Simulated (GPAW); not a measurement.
## Quasiparticle gap of AlP (F-43m) in GPAW

How does a plane-wave GW calculation on AlP (F-43m) run from the first input to the gap?

Method: PBE and many-body steps on it, plane waves, in GPAW 26.7.0.

The database entry behind the starting cell differs from later determinations by our own check (0.1 to 0.3 % short, probably kX units), so it need not match the best structure at ambient conditions.

**1. The starting structure**

Symmetry: F-43m, No. 216, cubic system. Conventional cell: a = 5.451 Å, b = 5.451 Å, c = 5.451 Å, α = 90.00°, β = 90.00°, γ = 90.00°. Al has 4 P at 2.36 Å nearest. Nearest to P lie 4 Al at 2.36 Å. Farther neighbours are not listed.

The cell and positions come from the Crystallography Open Database and are kept as given unless a step says otherwise.

**2. Ground state**

This step: GPAW 26.7.0; DFT, PBE, plane waves, PAW.

The ground-state density comes first.

The input, run.py:

```python
import json
import numpy as np
from gpaw.mpi import world
from ase import Atoms
from gpaw import GPAW, PW, FermiDirac

atoms = Atoms(['Al', 'P'],
    cell=[[0.0000000000, 2.7255000000, 2.7255000000],
      [2.7255000000, 0.0000000000, 2.7255000000],
      [2.7255000000, 2.7255000000, 0.0000000000]],
    scaled_positions=[[0.0000000000, 0.0000000000, 0.0000000000],
      [0.2500000000, 0.2500000000, 0.2500000000]],
    pbc=(True, True, True))
calc = GPAW(mode=PW(450),
    xc='PBE',
    kpts={'size': (8, 8, 8), 'gamma': True},
    occupations=FermiDirac(0.001),
    nbands=-7,
    convergence={'density': 1e-6, 'bands': -3},
    maxiter=100,
    txt='gs.txt')
atoms.calc = calc
res = {'energy': atoms.get_potential_energy()}
kpts = calc.get_ibz_k_points()
res['kpts'] = kpts
res['eigenvalues'] = [calc.get_eigenvalues(kpt=k) for k in range(len(kpts))]
res['n_electrons'] = calc.get_number_of_electrons()
calc.write('gs.gpw')

if world.rank == 0:
    with open('result.json', 'w') as f:
        json.dump(res, f, default=lambda x: x.tolist())
```

Command:

```
$ mpirun -n 4 gpaw python run.py
```

Numbers of over 12 decimals in the logs are rounded to 6 here.

Output:

```text
__  _  _
 | _ |_)|_||  |
 |__||  | ||/\| - 26.7.0

Input parameters:
  mode=PW(ecut=450.000000),
  convergence={'density': 1e-06, 'bands': -3},
  kpts=MonkhorstPack(size=(8, 8, 8), gamma=True),
  maxiter=100,
  nbands=-7,
  occupations=Occupations(name='fermi-dirac', width=0.001, fixmagmom=False),
  xc=XC(name='PBE')
  [... matrices ...]
Diagonalizing LCAO Hamiltonian
Converting LCAO to pw mode

           P

       Al

Atoms  # Å, Bohr magnetons
|   | symbol |        x |        y |        z |    initial magnetic moments |
| 0 |     Al | 0.000000 | 0.000000 | 0.000000 | ( 0.0000,  0.0000,  0.0000) |
| 1 |      P | 1.362750 | 1.362750 | 1.362750 | ( 0.0000,  0.0000,  0.0000) |

Unit cell  # Å
| periodic |        x |        y |        z |  lengths |    angles |
|      yes | 0.000000 | 2.725500 | 2.725500 | 3.854439 | 60.000000 |
|      yes | 2.725500 | 0.000000 | 2.725500 | 3.854439 | 60.000000 |
|      yes | 2.725500 | 2.725500 | 0.000000 | 3.854439 | 60.000000 |

Number of symmetries: 24
Symmetry operations  # r_c * U_cc + t_c -> r_c
|    | kind |            matrix            |
|  0 |  E   |  1, 0, 0,  0, 1, 0,  0, 0, 1 |
|  1 |  σ   |  1, 0, 0,  0, 0, 1,  0, 1, 0 |
|  2 |  σ   |  1, 0,-1,  0, 1,-1,  0, 0,-1 |
|  3 |  C3  |  1, 0,-1,  0, 0,-1,  0, 1,-1 |
|  4 |  C3  |  1,-1, 0,  0,-1, 1,  0,-1, 0 |
|  5 |  σ   |  1,-1, 0,  0,-1, 0,  0,-1, 1 |
|  6 |  σ   |  0, 1, 0,  1, 0, 0,  0, 0, 1 |
|  7 |  C3  |  0, 1, 0,  0, 0, 1,  1, 0, 0 |
|  8 |  C2  |  0, 1,-1,  1, 0,-1,  0, 0,-1 |
|  9 |  S4  |  0, 1,-1,  0, 0,-1,  1, 0,-1 |
| 10 |  C3  |  0, 0, 1,  1, 0, 0,  0, 1, 0 |
| 11 |  σ   |  0, 0, 1,  0, 1, 0,  1, 0, 0 |
| 12 |  S4  |  0, 0,-1,  1, 0,-1,  0, 1,-1 |
| 13 |  C3  |  0, 0,-1,  0, 1,-1,  1, 0,-1 |
| 14 |  S4  |  0,-1, 1,  1,-1, 0,  0,-1, 0 |
| 15 |  C2  |  0,-1, 1,  0,-1, 0,  1,-1, 0 |
| 16 |  C3  |  0,-1, 0,  1,-1, 0,  0,-1, 1 |
| 17 |  S4  |  0,-1, 0,  0,-1, 1,  1,-1, 0 |
| 18 |  S4  | -1, 1, 0, -1, 0, 1, -1, 0, 0 |
| 19 |  C3  | -1, 1, 0, -1, 0, 0, -1, 0, 1 |
| 20 |  C3  | -1, 0, 1, -1, 1, 0, -1, 0, 0 |
| 21 |  S4  | -1, 0, 1, -1, 0, 0, -1, 1, 0 |
| 22 |  σ   | -1, 0, 0, -1, 1, 0, -1, 0, 1 |
| 23 |  C2  | -1, 0, 0, -1, 0, 1, -1, 1, 0 |

BZ-sampling:
  Number of BZ points: 512
  Number of IBZ points: 29

  Monkhorst-Pack size: [8, 8, 8]
  Monkhorst-Pack shift: [0.0625, 0.0625, 0.0625]

K-points  # in reciprocal-cell coordinates
|     |                                coordinates |     weight |
|   0 | (  0.00000000,   0.00000000,   0.00000000) | 0.00195312 |
|   1 | (  0.12500000,   0.12500000,   0.00000000) | 0.01171875 |
|   2 | (  0.12500000,   0.12500000,   0.12500000) | 0.01562500 |
|   3 | (  0.25000000,   0.12500000,   0.12500000) | 0.02343750 |
|   4 | (  0.25000000,   0.25000000,   0.00000000) | 0.01171875 |
|   5 | (  0.25000000,   0.25000000,   0.12500000) | 0.04687500 |
|   6 | (  0.25000000,   0.25000000,   0.25000000) | 0.01562500 |
|   7 | (  0.37500000,   0.25000000,  -0.37500000) | 0.04687500 |
|   8 | (  0.37500000,   0.25000000,   0.12500000) | 0.04687500 |
|   9 | (  0.37500000,   0.25000000,   0.25000000) | 0.04687500 |
| ... |                                            |            |
|  28 | (  0.50000000,   0.50000000,   0.50000000) | 0.00781250 |

Plane wave coefficients: 893
Cutoff: 450.000000 eV

Spin-components: 1 (collinear spins)
Bands:           11
Projectors:      10
Spin-degeneracy: 2
Datatype:        complex128

  Storage: CPU
  Wave functions: 4_557_872 bytes (1_139_468 per core)
  Projectors: 8_701_392 bytes (2_175_348 per core)
  [... matrices ...]
Parallelization:
  kpt:    4
  domain: 1
  band:   1

Density:
  Valence electrons: 8.0
  Components: 1
  Grid points: [20 20 20]
  Charge: 0.0  # |e|

Potential:
  Grid points: [20 20 20]

species:
  Al:
    name:    Aluminium
    Z:       13.0
    valence: 3
    core:    10
    charge:  0.0  # [|e|]
    compensation charges:
      type: gauss
      rc: 0.34  # [Å]
      lmax: 2
    cutoffs:
      filter: 1.91  # [Å]
      core: 2.36  # [Å]
    projectors
    | kind |    occ | energy [eV] | rcut [Å] |
    |   3s |  2.000 |      -7.753 |    1.085 |
    |   3p |  1.000 |      -2.712 |    1.085 |
    |    s |        |      19.459 |    1.085 |
    |    p |        |      24.499 |    1.085 |
    |    d |        |       0.000 |    1.085 |

    Using partial waves for Al as LCAO basis

  P:
    name:    Phosphorus
    Z:       15.0
    valence: 5
    core:    10
    charge:  0.0  # [|e|]
    compensation charges:
      type: gauss
      rc: 0.30  # [Å]
      lmax: 2
    cutoffs:
      filter: 1.69  # [Å]
      core: 1.81  # [Å]
    projectors
    | kind |    occ | energy [eV] | rcut [Å] |
    |   3s |  2.000 |     -13.968 |    0.953 |
    |   3p |  3.000 |      -5.506 |    0.953 |
    |    s |        |      13.244 |    0.953 |
    |    p |        |      21.705 |    0.953 |
    |    d |        |       0.000 |    0.953 |

    Using partial waves for P as LCAO basis

Reference energy: -15906.336924  # eV

eigensolver:
  PPCG
  Converge bands: -3
  niter=2

density mixing:
  MSR1-Mixer
  Pratt-step length: 0.05
  Maximum mixing coefficient: 0.75
  Old densities: 10
  SVD Regularization: 0.005
  Good broyden scale: 1.0
  Trust region scale: 1.0
  Backstep threshold: 4.0
  History deletion threshold: 6.0
  Fourier metric: weight=20.0, sigma=0.015

occupation numbers:
  Fermi-Dirac:
    width: 0.0010  # eV

poisson solver:
  ecut: 3600.000000  # eV

xc functional:
  name: PBE with 2 nearest neighbor stencil

Initialization done in: 0.631 s

convergence criteria:
- Maximum integral of absolute [dens]ity change: 1e-06 electrons / valence electron
- Maximum [total energy] change in last 3 cyles: 0.0005 eV / valence electron
- Maximum integral of absolute [eigenst]ate change: 4e-08 eV^2 / valence electron
maximum number of iterations: 100

SCF iterations
|iter     |     time |      energy | eigst |  dens |
|iter:   1|  |  -10.566556 | +1.11 |       |
|iter:   2|  |  -10.520265 | -0.10 | -0.78 |
|iter:   3|  |  -10.322605 | -1.22 | -0.81 |
|iter:   4|  |  -10.324430 | -2.95 | -1.48 |
|iter:   5|  |  -10.324781c| -4.01 | -2.04 |
|iter:   6|  |  -10.324818c| -5.16 | -2.77 |
|iter:   7|  |  -10.324819c| -6.29 | -3.70 |
|iter:   8|  |  -10.324819c| -7.16 | -4.20 |
|iter:   9|  |  -10.324819c| -8.04c| -5.18 |
|iter:  10|  |  -10.324819c| -8.43c| -5.69 |
|iter:  11|  |  -10.324819c| -8.89c| -6.81c|

Converged in 11 steps
SCF loop duration: 1.158 s (0.105 s/step)
Energy contributions relative to reference atoms: (reference = -15906.336924)
  [... matrices ...]
Energy contributions:
  Kinetic:          15.290203
  Coulomb:         -13.374343
  Zero:             -0.021819
  External:          0.000000
  Xc:              -12.218861
  Entropy:          -0.000000
  Spinorbit:         0.000000
  ----------------------------
  Free energy:     -10.324819
  Extrapolated:    -10.324819

dipole moment: (-12.248027, -12.248027, -12.248027)  # |e|*Ang

Fermi level: 5.592
Eigenvalues  # (at kpt = [0.000, 0.000, 0.000])
| band index |      eig [eV] | occ [0-2] |
|          0 |        -7.239 |     2.000 |
|          1 |         4.297 |     2.000 |
|          2 |         4.297 |     2.000 |
|          3 |         4.297 |     2.000 |
|          4 |         7.640 |     0.000 |
|          5 |         8.862 |     0.000 |
|          6 |         8.862 |     0.000 |
|          7 |         8.862 |     0.000 |
|          8 |        13.109 |     0.000 |
|          9 |        13.109 |     0.000 |
|         10 |        14.649 |     0.000 |

Gap: 1.567 eV
Transition (v -> c):
  (s=0, k=0, n=3, [0.00, 0.00, 0.00]) -> (s=0, k=24, n=4, [0.50, 0.50, 0.00])
Direct/indirect transitions are different
Direct gap: 3.343 eV
Transition at: (s=0, k=0, n=3, [0.00, 0.00, 0.00])
# Writing to gs.gpw (mode='')
  [... matrices ...]
```

Wall time 3.2 s (4 MPI ranks of Arm Neoverse V2, shared host); peak memory 0.58 GiB.

This step gave:

```
total energy               : -10.32 eV
gap                        : 1.567 eV
k of the valence top       : 0, 0, 0
k of the conduction bottom : 0.5, 0.5, 0
least direct gap           : 3.343 eV
```

The gap is indirect, with the least direct gap 1.78 eV higher.

**3. Bands along the symmetry lines**

Levels along a band path, at the cheap level, show where the edges lie and whether the meshes to come will hold them.

The input, run.py:

```python
import json
import numpy as np
from gpaw.mpi import world
from gpaw import GPAW

path = [[0.000000, 0.000000, 0.000000],
    [-0.062500, -0.062500, 0.000000],
    [-0.125000, -0.125000, 0.000000],
    [-0.187500, -0.187500, 0.000000],
    [-0.250000, -0.250000, 0.000000],
    [-0.312500, -0.312500, 0.000000],
    [-0.375000, -0.375000, 0.000000],
    [-0.437500, -0.437500, 0.000000],
    [-0.500000, -0.500000, 0.000000],
    [-0.484375, -0.484375, 0.031250],
    [-0.468750, -0.468750, 0.062500],
    [-0.453125, -0.453125, 0.093750],
    [-0.437500, -0.437500, 0.125000],
    [-0.421875, -0.421875, 0.156250],
    [-0.406250, -0.406250, 0.187500],
    [-0.390625, -0.390625, 0.218750],
    [-0.375000, -0.375000, 0.250000],
    [-0.375000, 0.000000, 0.375000],
    [-0.328125, 0.000000, 0.328125],
    [-0.281250, 0.000000, 0.281250],
    [-0.234375, 0.000000, 0.234375],
    [-0.187500, 0.000000, 0.187500],
    [-0.140625, 0.000000, 0.140625],
    [-0.093750, 0.000000, 0.093750],
    [-0.046875, 0.000000, 0.046875],
    [0.000000, 0.000000, 0.000000],
    [0.000000, 0.000000, 0.062500],
    [0.000000, 0.000000, 0.125000],
    [0.000000, 0.000000, 0.187500],
    [0.000000, 0.000000, 0.250000],
    [0.000000, 0.000000, 0.312500],
    [0.000000, 0.000000, 0.375000],
    [0.000000, 0.000000, 0.437500],
    [0.000000, 0.000000, 0.500000],
    [-0.062500, -0.031250, 0.468750],
    [-0.125000, -0.062500, 0.437500],
    [-0.187500, -0.093750, 0.406250],
    [-0.250000, -0.125000, 0.375000],
    [-0.312500, -0.156250, 0.343750],
    [-0.375000, -0.187500, 0.312500],
    [-0.437500, -0.218750, 0.281250],
    [-0.500000, -0.250000, 0.250000],
    [-0.500000, -0.281250, 0.218750],
    [-0.500000, -0.312500, 0.187500],
    [-0.500000, -0.343750, 0.156250],
    [-0.500000, -0.375000, 0.125000],
    [-0.500000, -0.406250, 0.093750],
    [-0.500000, -0.437500, 0.062500],
    [-0.500000, -0.468750, 0.031250],
    [-0.500000, -0.500000, 0.000000]]
calc = GPAW('gs.gpw').fixed_density(kpts=path,
    symmetry='off',
    nbands=14,
    convergence={'bands': 10},
    txt='bands.txt')
res = {}
kpts = calc.get_ibz_k_points()
res['kpts'] = kpts
res['eigenvalues'] = [calc.get_eigenvalues(kpt=k) for k in range(len(kpts))]
res['n_electrons'] = calc.get_number_of_electrons()

if world.rank == 0:
    with open('result.json', 'w') as f:
        json.dump(res, f, default=lambda x: x.tolist())
```

Command:

```
$ mpirun -n 4 gpaw python run.py
```

Output:

```text
Diagonalizing LCAO Hamiltonian
Converting LCAO to pw mode
convergence criteria:
- Maximum integral of absolute [eigenst]ate change: 4e-08 eV^2 / valence electron
maximum number of iterations: 100

SCF iterations
|iter     |     time |      energy | eigst |  dens |
|iter:   1|  |             | +1.71 |       |
|iter:   2|  |             | +0.84 |       |
|iter:   3|  |             | -0.19 |       |
|iter:   4|  |             | -1.47 |       |
|iter:   5|  |             | -3.29 |       |
|iter:   6|  |             | -4.91 |       |
|iter:   7|  |             | -6.32 |       |
|iter:   8|  |             | -7.59c|       |
SCF steps: 8
  __  _  _
 | _ |_)|_||  |
 |__||  | ||/\| - 26.7.0

Input parameters:
  mode=PW(ecut=450.000000),
  convergence={'bands': 10},
  gpts=array([20, 20, 20]),
  kpts=KPoints(kpts=array([[ 0.      ,  0.      ,  0.      ],
         [-0.0625  , -0.0625  ,  0.      ],
         [-0.125   , -0.125   ,  0.      ],
         [-0.1875  , -0.1875  ,  0.      ],
[...]
[-0.484375, -0.484375,  0.03125 ],
[...]
[-0.453125, -0.453125,  0.09375 ],
[...]
[-0.421875, -0.421875,  0.15625 ],
[...]
[-0.390625, -0.390625,  0.21875 ],
[...]
[-0.328125,  0.      ,  0.328125],
[...]
[-0.234375,  0.      ,  0.234375],
[...]
[-0.140625,  0.      ,  0.140625],
[...]
[-0.046875,  0.      ,  0.046875],
         [ 0.      ,  0.      ,  0.      ],
         [ 0.      ,  0.      ,  0.0625  ],
         [ 0.      ,  0.      ,  0.125   ],
[...]
[ 0.      ,  0.      ,  0.4375  ],
         [ 0.      ,  0.      ,  0.5     ],
[...]
[-0.5     , -0.4375  ,  0.0625  ],
         [-0.5     , -0.46875 ,  0.03125 ],
         [-0.5     , -0.5     ,  0.      ]])),
  maxiter=100,
  nbands=14,
  occupations=Occupations(name='fermi-dirac', width=0.001, fixmagmom=False),
  parallel={},
  symmetry=Symmetry(point_group=False, time_reversal=False),
  xc=XC(name='PBE')
  [... matrices ...]
timing:  # [seconds]
  Total: 0.021  # ━━━━━━━━━━━━━━━━━━━━━━━━━━━━━━━━━━━━━━━━━━━━━━━━━━━━━━━━━━━
```

Elapsed: 3.4 s, on 4 MPI ranks; peak memory 0.6 GiB; 13 s of CPU time.

Numbers from this step:

* gap: 1.567 eV
* k of the valence top: 0, 0, 0
* k of the conduction bottom: -0.5, -0.5, 0
* least direct gap: 3.343 eV

The gap is 1.567 eV, as in the run before at this level.

The electronic bands at the labelled points (eV, zero at the top of the highest filled band; v1 is the highest filled band, c1 the lowest empty one):

```tsv
point	v4	v3	v2	v1	c1	c2	c3	c4
Γ	-11.54	0.00	0.00	0.00	3.34	4.56	4.56	4.56
halfway	-10.65	-2.89	-1.30	-1.30	2.87	4.09	7.10	7.10
X	-9.18	-5.33	-2.11	-2.11	1.57	2.47	11.11	11.11
halfway	-9.17	-5.24	-2.69	-2.02	1.95	3.20	9.99	10.34
U	-9.21	-5.04	-3.44	-1.74	2.43	5.12	8.48	8.76
jump to K	-9.21	-5.04	-3.44	-1.74	2.43	5.12	8.48	8.76
halfway	-10.57	-3.44	-1.95	-0.42	4.31	5.27	5.51	6.21
Γ	-11.54	0.00	0.00	0.00	3.34	4.56	4.56	4.56
halfway	-10.87	-3.18	-0.44	-0.44	3.35	5.15	5.15	6.97
L	-9.84	-5.55	-0.77	-0.77	2.83	4.81	4.81	8.30
halfway	-9.53	-5.19	-2.61	-1.49	3.96	4.54	6.90	7.72
W	-9.13	-4.93	-3.19	-2.83	4.32	5.96	6.15	6.40
halfway	-9.15	-5.16	-2.67	-2.52	2.65	3.59	8.68	9.04
X	-9.18	-5.33	-2.11	-2.11	1.57	2.47	11.11	11.11
```

The electronic bands as a text plot (rows in eV, shown from -8.0 to 7.2 only):

```
    6.9 |    +++            ++              +         ++++ +
    6.2 |    +             +  +++++        +         +   ++
    5.6 |  ++                 +++  ++               +    + +
    5.0 | +  +            +     ++++++   +++++++++++   ++   +
    4.3 |++++ ++         +      +++++++++           ++++++++
    3.7 | ++++          +   ++++     +  ++++        +++     ++
    3.1 |+    +++++    +   +          ++    ++++++++          ++
    2.4 |       ++ ++++  ++                                  ++ +
    1.8 |         +++++++                                      ++
    1.2 |
    0.5 |
   -0.1 |**                      ***********
   -0.7 |  ***                ***  ***      *********
   -1.4 |  ** ****         ***   ****    **         ***
   -2.0 |    *    *********     *          *         * **      **
   -2.6 |     **       **     ** **                   *  ******
   -3.3 |                *****  *           *          ******
   -3.9 |       **            **             **
   -4.5 |         *         **                 *
   -5.2 |          *********                    *   *************
   -5.8 |                                        ***
   -6.4 |
   -7.1 |
   -7.7 |
         Γ           X  U|K            Γ         L        W     X
```

**4. Empty states on the mesh, 4×4×4 mesh, 138 bands**

The sums over transitions need many empty states on a uniform mesh; this step solves for them.

The input, run.py:

```python
import json
import numpy as np
from gpaw.mpi import world
from gpaw import GPAW

calc = GPAW('gs.gpw').fixed_density(kpts={'size': (4, 4, 4), 'gamma': True},
    parallel={'domain': 1, 'band': 1},
    txt='nscf.txt')
calc.diagonalize_full_hamiltonian(nbands=138)
calc.write('full.gpw', mode='all')
res = {}
kpts = calc.get_ibz_k_points()
res['kpts'] = kpts
res['eigenvalues'] = [calc.get_eigenvalues(kpt=k) for k in range(len(kpts))]
res['n_electrons'] = calc.get_number_of_electrons()

if world.rank == 0:
    with open('result.json', 'w') as f:
        json.dump(res, f, default=lambda x: x.tolist())
```

Command:

```
$ mpirun -n 4 gpaw python run.py
```

Output:

```text
Diagonalizing LCAO Hamiltonian
Converting LCAO to pw mode
convergence criteria:
- Maximum integral of absolute [eigenst]ate change: 4e-08 eV^2 / valence electron
maximum number of iterations: 100

SCF iterations
|iter     |     time |      energy | eigst |  dens |
|iter:   1|  |             | +1.11 |       |
|iter:   2|  |             | -0.20 |       |
|iter:   3|  |             | -2.16 |       |
|iter:   4|  |             | -4.11 |       |
|iter:   5|  |             | -5.57 |       |
|iter:   6|  |             | -6.82 |       |
|iter:   7|  |             | -7.38 |       |
|iter:   8|  |             | -7.99c|       |
SCF steps: 8
  __  _  _
 | _ |_)|_||  |
 |__||  | ||/\| - 26.7.0

Input parameters:
  mode=PW(ecut=450.000000),
  convergence={'density': 1e-06, 'bands': -3},
  gpts=array([20, 20, 20]),
  kpts=MonkhorstPack(size=(4, 4, 4), gamma=True),
  maxiter=100,
  nbands=11,
  occupations=Occupations(name='fermi-dirac', width=0.001, fixmagmom=False),
  parallel={'domain': 1, 'band': 1},
  xc=XC(name='PBE')
Matrix size: 893x893
# Writing to full.gpw (mode='all')
  [... matrices ...]

timing:  # [seconds]
  Total: 1.340  # ━━━━━━━━━━━━━━━━━━━━━━━━━━━━━━━━━━━━━━━━━━━━━━━━━━━━━━━━━━━
```

Run time: 3.5 s. Hardware: 4 MPI ranks; peak memory 0.59 GiB.

Numbers from this step:

- gap: 1.567 eV
- k of the valence top: 0, 0, 0
- k of the conduction bottom: 0.5, 0.5, 0
- least direct gap: 3.343 eV
- k points computed: 8
- lowest point of the top converged band, above the valence top: 116.2398 eV

On this mesh the gap is 1.567 eV.

(Continued in part 2 of 2.)

[Paths, hosts, dates, memory and timing lines, banners, echoed tables and standing remarks are left out of the program output.]

[Logs are printed without paths, hosts, clocks, repeated set-up lines and the standing remarks that a program may print on its own settings, such as how far it seeks lower states.]

[Runs of the session that timed out or met a known fault of the program may be left out.]

[Hosts, paths, dates, database ids (printed as entryN), source tags and the programs' standing remarks are cut or masked in the printed files.]
